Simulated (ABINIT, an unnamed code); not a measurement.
# Quasiparticle gap of LiF (P6_3mc) in ABINIT, part 3 of 3

Aim: the G0W0 gap of LiF (P6_3mc) on LDA, step by step.

ABINIT 10.8.3.22 (patched build); LDA and many-body steps on it, plane waves. Known limits of the many-body steps: not at the basis limit; coarse k mesh.

So far. Step 3 (Bands along the symmetry lines): The gap is 7.629 eV, as in the run before at this level. Step 4 (Empty states on the mesh, 3×3×2 mesh, 33 bands): On this mesh the gap is 7.629 eV.

**5. Screening, 3×3×2 mesh, 29 bands, screening to 98 eV**

The RPA dielectric matrix is built and inverted for each q.

This step: RPA screening on LDA, plane waves, norm-conserving pseudopotentials.

File run.abi:

```
acell 3*1.0 Angstrom
rprim 
  3.060939817494 -0.000000000024 0.000000000000
  -1.530469908727 2.650851641417 0.000000000000
  0.000000000000 0.000000000000 4.807324570000
ntypat 2
znucl 3 9
natom 4
typat 1 1 2 2
xred 
  0.333333333333 0.666666666667 0.381154260000
  0.666666666667 0.333333333333 0.881154260000
  0.333333333333 0.666666666667 0.993843740000
  0.666666666667 0.333333333333 0.493843740000
pp_dirpath "pseudos"
pseudos "Li.upf, F.upf"
ecut 36
ngkpt 3 3 2
nshiftk 1
shiftk 0 0 0
kptopt 1
chksymbreak 0
istwfk *1
occopt 1
irdwfk 1
optdriver 3
nband 29
ecuteps 3.6
inclvkb 2
awtr 1
symchi 1
indata_prefix "in"
outdata_prefix "out"
tmpdata_prefix "tmp"
```

On the command line:

```
$ abinit run.abi > log
```

Numbers of over 12 decimals in the logs are rounded to 6 here.

The log of the run:

```text
.Version 10.8.3.22 of ABINIT. v10.8.2 released Aug 2026.

 Symmetries : space group P6_3 m c (#186); Bravais hP (primitive hexag.)
[... echo of the input left out ...]
== DATASET  1 ==================================================================
-   mpi_nproc: 1, omp_nthreads: -1 (-1 if OMP is not activated)

--- !DatasetInfo
iteration_state: {dtset: 1, }
dimensions: {natom: 4, nkpt: 6, mband: 29, nsppol: 1, nspinor: 1, nspden: 1, mpw: 2730, }
cutoff_energies: {ecut:  36.0, pawecutdg:  -1.0, }
electrons: {nelect:   2.00000000E+01, charge:   0.00000000E+00, occopt:   1.00000000E+00, tsmear:   1.00000000E-02, }

 SCREENING: Calculation of the susceptibility and dielectric matrices

 Based on a program developped by R.W. Godby, V. Olevano, G. Onida, and L. Reining.
 Incorporated in ABINIT by V. Olevano, G.-M. Rignanese, and M. Torrent.
.Using double precision arithmetic ; gwpc =  8

[... cell and pseudopotentials left out ...]
--------------------------------------------------------------------------------

 ==== K-mesh for the wavefunctions ====
 Number of points in the irreducible wedge :     6
[... list of points left out ...]
 Together with 12 symmetry operations and time-reversal symmetry
 yields    18 points in the full Brillouin Zone.

 ==== Q-mesh for the screening function ====
 Number of points in the irreducible wedge :     6
[... list of points left out ...]
 Together with 12 symmetry operations and time-reversal symmetry
 yields    18 points in the full Brillouin Zone.

 setmesh: FFT mesh size selected  =    18x   18x   36
          total number of points  =        11664

 vcoul_init : cutoff-mode = AUXILIARY_FUNCTION
 q-points for optical limit:   1
     1)      0.000010    0.000020    0.000030

- screening: taking advantage of time-reversal symmetry
- Maximum band index for partially occupied states nbvw = 10
- Remaining bands to be divided among processors   nbcw = 19
- Number of bands treated by each node ~19

 Number of electrons calculated from density =   20.0000; Expected =   20.0000
 average of density, n =  0.075978
 r_s =    1.4647
 omega_plasma =   26.5889 [eV]

 calculating chi0 at frequencies [eV] :
  1    0.000000E+00    0.000000E+00
  2    0.000000E+00    2.658891E+01

--------------------------------------------------------------------------------
  q-point number  1        q = ( 0.000000, 0.000000, 0.000000) [r.l.u.]
--------------------------------------------------------------------------------
[... chi0 elements left out ...]
 For q-point:  0.000010 0.000020 0.000030
  dielectric constant =   1.8447
  dielectric constant without local fields =   1.9110

  Average fulfillment of the sum rule on Im[epsilon] for q-point    1 :     26.01  [%]
[... wings left out ...]
  q-point number  2        q = ( 0.333333, 0.000000, 0.000000) [r.l.u.]
--------------------------------------------------------------------------------
[... chi0 elements left out ...]
  Average fulfillment of the sum rule on Im[epsilon] for q-point    2 :     34.07  [%]

 [... 4 further q-points ...]
```

This step gave:

* ε∞ with local fields, on this mesh, along the program's q direction: 1.845
* the same without local fields: 1.911
* plasma frequency: 26.59 eV
* plane waves in the screening matrix: 97

Local fields lower ε∞ by 3 %. On a Γ-centred mesh this coarse the value itself is usually too large, while a short band sum pulls it down.

**6. Self-energy, 3×3×2 mesh, 29 bands, screening to 98 eV**

The self-energy is evaluated for the states that the input lists, and the levels follow from it, in one-shot runs by the linearised quasiparticle equation.

This step: G0W0 on LDA, plane waves, norm-conserving pseudopotentials.

Changes to run.abi since step 5:

```diff
@@ -25,8 +25,15 @@
 irdwfk 1
-optdriver 3
+optdriver 4
 nband 29
+gwcalctyp 0
+ecutsigx 36
+symsigma 1
+nkptgw 1
+kptgw 
+  0.0000000000 0.0000000000 0.0000000000
+bdgw 
+  8 12
 ecuteps 3.6
-inclvkb 2
-awtr 1
-symchi 1
+irdscr 1
+ppmodel 1
 indata_prefix "in"
```

On the command line:

```
$ abinit run.abi > log
```

The log of the run:

```text
.Version 10.8.3.22 of ABINIT. v10.8.2 released Aug 2026.

 Symmetries : space group P6_3 m c (#186); Bravais hP (primitive hexag.)
[... echo of the input left out ...]
== DATASET  1 ==================================================================
-   mpi_nproc: 1, omp_nthreads: -1 (-1 if OMP is not activated)

--- !DatasetInfo
iteration_state: {dtset: 1, }
dimensions: {natom: 4, nkpt: 6, mband: 29, nsppol: 1, nspinor: 1, nspden: 1, mpw: 2730, }
cutoff_energies: {ecut:  36.0, pawecutdg:  -1.0, }
electrons: {nelect:   2.00000000E+01, charge:   0.00000000E+00, occopt:   1.00000000E+00, tsmear:   1.00000000E-02, }

 SIGMA: Calculation of the GW corrections

 Based on a program developped by R.W. Godby, V. Olevano, G. Onida, and L. Reining.
 Incorporated in ABINIT by V. Olevano, G.-M. Rignanese, and M. Torrent.
.Using double precision arithmetic ; gwpc =  8

[... cell and pseudopotentials left out ...]
--------------------------------------------------------------------------------

 ==== K-mesh for the wavefunctions ====
 Number of points in the irreducible wedge :     6
[... list of points left out ...]
 Together with 12 symmetry operations and time-reversal symmetry
 yields    18 points in the full Brillouin Zone.

 ==== Q-mesh for screening function ====
 Number of points in the irreducible wedge :     6
[... list of points left out ...]
 Together with 12 symmetry operations and time-reversal symmetry
 yields    18 points in the full Brillouin Zone.

 vcoul_init : cutoff-mode = AUXILIARY_FUNCTION
 q-points for optical limit:   1
     1)      0.000010    0.000020    0.000030
 setmesh: FFT mesh size selected  =    27x   27x   50
          total number of points  =        36450

 Number of electrons calculated from density =   20.0000; Expected =   20.0000
 average of density, n =  0.075978
 r_s =    1.4647
 omega_plasma =   26.5889 [eV]

 === KS Band Gaps ===
  >>>> For spin  1
   Minimum direct gap =   7.6288 [eV], located at k-point      :   0.0000  0.0000  0.0000
   Fundamental gap    =   7.6288 [eV], Top of valence bands at :   0.0000  0.0000  0.0000
                                       Bottom of conduction at :   0.0000  0.0000  0.0000
 SIGMA fundamental parameters:
 PLASMON POLE MODEL  1
 number of plane-waves for SigmaX                 2719
 number of plane-waves for SigmaC and W             97
 number of plane-waves for wavefunctions          2719
 number of bands                                    29
 number of independent spin polarizations            1
 number of spinorial components                      1
 number of k-points in IBZ                           6
 number of q-points in IBZ                           6
 number of symmetry operations                      12
 number of k-points in BZ                           18
 number of q-points in BZ                           18
 number of frequencies for dSigma/dE                 9
 frequency step for dSigma/dE [eV]                0.25
 number of omega for Sigma on real axis              0
 max omega for Sigma on real axis  [eV]           0.00
 zcut for avoiding poles [eV]                     0.10

 EPSILON^-1 parameters (SCR file):
 dimension of the eps^-1 matrix on file             97
 dimension of the eps^-1 matrix used                97
 number of plane-waves for wavefunctions          2719
 number of bands                                    29
 number of q-points in IBZ                           6
 number of frequencies                               2
 number of real frequencies                          1
 number of imag frequencies                          1

 matrix elements of self-energy operator (all in [eV])

 Perturbative Calculation

--- !SelfEnergy_ee
iteration_state: {dtset: 1, }
kpoint     : [   0.000,    0.000,    0.000, ]
spin       : 1
KS_gap     :    7.629
QP_gap     :   12.324
Delta_QP_KS:    4.696
data: !SigmaeeData |
     Band     E0 <VxcDFT>   SigX SigC(E0)      Z dSigC/dE  Sig(E)    E-E0       E
        8  -2.904 -22.386 -30.091   4.753   0.826  -0.211 -24.823  -2.438  -5.341
        9  -2.904 -22.386 -30.091   4.753   0.826  -0.211 -24.823  -2.438  -5.341
       10  -2.751 -22.530 -30.170   4.819   0.825  -0.212 -24.857  -2.327  -5.078
       11   4.878  -9.847  -4.920  -2.297   0.901  -0.110  -7.479   2.368   7.246
       12   9.090 -12.247  -6.707  -2.132   0.886  -0.129  -9.229   3.018  12.108

== END DATASET(S) ==============================================================
================================================================================

 -outvars: echo values of variables after computation  --------
           etotal      0.0000000000E+00
            nband          29
             nkpt           6
          spgroup         186
 [... the other variables as echoed above ...]

 Calculation completed.
```

This step gave:

```
G0W0 gap on the points computed              : 12.32 eV
starting gap on the mesh                     : 7.629 eV
k of the valence top                         : 0, 0, 0
k of the conduction bottom                   : 0, 0, 0
Z at the valence top                         : 0.825
Z at the conduction bottom                   : 0.901
least direct G0W0 gap on the computed points : 12.32 eV
```

The gap on the mesh goes from 7.63 eV to 12.32 eV, a correction of +4.70 eV.

Limits: finite bands, cutoff and mesh; coarse k mesh. v1 is the top filled band, c1 the lowest empty one. The levels before and after the correction (eV, zero at the valence-band top of each column):

|  | conduction bottom | valence top |
| --- | --- | --- |
| Kohn-Sham | 7.63 | 0.00 |
| G0W0 | 12.32 | 0.00 |

|  | level | energy (eV) |
| --- | --- | --- |
| Kohn-Sham | Γ v3-v2 | -0.153 |
| Kohn-Sham | Γ v1 | 0.000 |
| Kohn-Sham | Γ c1 | 7.629 |
| Kohn-Sham | Γ c2 | 11.841 |
| G0W0 | Γ v3-v2 | -0.263 |
| G0W0 | Γ v1 | 0.000 |
| G0W0 | Γ c1 | 12.324 |
| G0W0 | Γ c2 | 17.186 |

**8. Summary of results**

* LDA gap: 7.63 eV, direct
* G0W0 gap on the mesh: 12.32 eV
* GW settings: 3×3×2 mesh, 29 bands, screening to 98 eV, Godby-Needs plasmon pole
* known limits: not at the basis limit; coarse k mesh

G0W0 moves the gap on the mesh from 7.63 eV to 12.32 eV (+4.70 eV), with Z of 0.82 and 0.90 at the edges. Local fields lower the RPA ε∞ on this mesh from 1.91 to 1.84; a Γ-centred mesh this coarse tends to raise both, most where the direct gap is narrow, while a short band sum lowers them. Only 1 of the mesh's irreducible points was corrected, so a valley elsewhere could overtake. The dearest step here is «bands along the symmetry lines». Bands and cutoff are finite, so the gap is not at the basis limit. The miss can reach some tenths of an eV and take either sign; the mesh is an error of its own. In the G0W0 run levels were corrected at 1 k point alone, so a gap called «on the mesh» is the least over those, and an edge elsewhere would be missed. The 3×3×2 mesh is coarse for this cell, which bears on the long-range parts of exchange and screening.

[Paths, hosts, dates, memory and timing lines, banners, echoed tables and standing remarks are left out of the program output.]

[Logs are printed without paths, hosts, clocks, repeated set-up lines and the standing remarks that a program may print on its own settings, such as how far it seeks lower states.]

[Runs of the session that timed out or met a known fault of the program may be left out.]

[Hosts, paths, dates, database ids (printed as entryN), source tags and the programs' standing remarks are cut or masked in the printed files.]

[G0W0 gaps are taken among the corrected bands and points alone; a level outside them can change the order at an edge.]

[Where the unnamed code stands beside ABINIT at settings called matched, ABINIT's density can come from a denser mesh and the files from another edition; pairs whose starting gaps differed by over 0.03 eV were left out, so agreement reads better than it is.]
